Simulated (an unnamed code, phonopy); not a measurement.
## AgBr: static energy against volume, fitted and tested on a withheld row

The database entry behind the starting cell differs from later determinations by our own check (about 0.6 % short of the room-temperature cell), so it need not match the best structure at ambient conditions.

System: AgBr, 1 Ag and 1 Br in the cell, space group Fm-3m. From the study “AgBr (Fm-3m): phonons against volume”.

Method: DFT LDA, scalar-relativistic, plane waves, PAW (unnamed code). Settings shared by all rows: cutoff 420 eV.

Computed values, one withheld:

| volume (Å³/atom) | static energy (meV/atom) |
| --- | --- |
| 21.109 | 4.13 |
| 21.436 | 1.00 |
| 21.762 | 0.00 |
| 22.088 | ? |
| 22.415 | 3.64 |
| 22.85 | 9.70 |

Fit the rows given and predict the static energy at volume = 22.088 Å³/atom.

**Law.** Energy against volume follows the Birch–Murnaghan form, which is a polynomial in the Eulerian strain: second order (which fixes B′ at 4), a parabola in t = (V/22.088)^(−2/3) − 1. In symbols, E = c0 + c1 t + c2 t², with static energy in meV/atom.

**Fit.** Least squares on 5 rows gives c0 = 0.91415, c1 = -183.943 and c2 = 9389.88.

| volume (Å³/atom) | t | computed | fit | computed − fit |
| --- | --- | --- | --- | --- |
| 21.109 | 0.030685 | 4.13 | 4.111 | 0.019 |
| 21.436 | 0.020176 | 1.00 | 1.025 | -0.025 |
| 21.762 | 0.0099621 | 0.00 | 0.014 | -0.014 |
| 22.415 | -0.0097494 | 3.64 | 3.600 | 0.040 |
| 22.85 | -0.022357 | 9.70 | 9.720 | -0.020 |

The slope vanishes at t = 0.009795, so the minimum lies at V = 22.088 × (1 + t)^(−3/2) = 21.77 Å³/atom. There B = V d²E/dV² = (4/9)(1 + t)² (d²E/dt²) / V = 62.6 GPa.

**Prediction.** At volume = 22.088 Å³/atom, t = 0, so the law predicts 0.914 meV/atom. The computed value is 0.94 meV/atom, 0.026 above the prediction. The row lies between fitted rows, so this is an interpolation. The miss is about equal to the rms residual of the fit, 0.025.

Measured cost of this study's runs, whether or not they are used above (unnamed code, LDA, AgBr, 2 atoms, cutoff 420 eV), all on 4 threads of Intel Xeon Platinum 8488C (Sapphire Rapids), shared host:

| run | k-mesh | q-mesh | runs | wall time |
| --- | --- | --- | --- | --- |
| SCF | 6×6×6 | – | 1 | 0.32 s |
| cell relaxation | 10×10×10 | – | 1 | 2.3 s |
| cell relaxation | 12×12×12 | – | 1 | 2.4 s |
| DFPT phonons | 12×12×12 | 4×4×4 | 6 | 3 to 3.2 min each |
| SCF | 12×12×12 | – | 5 | 0.62 to 0.64 s each |

[Hosts, paths, dates, database ids (printed as entryN), source tags and the programs' standing remarks are cut or masked in the printed files.]

[A step with changed settings may run another functional than the one named; its input shows which.]
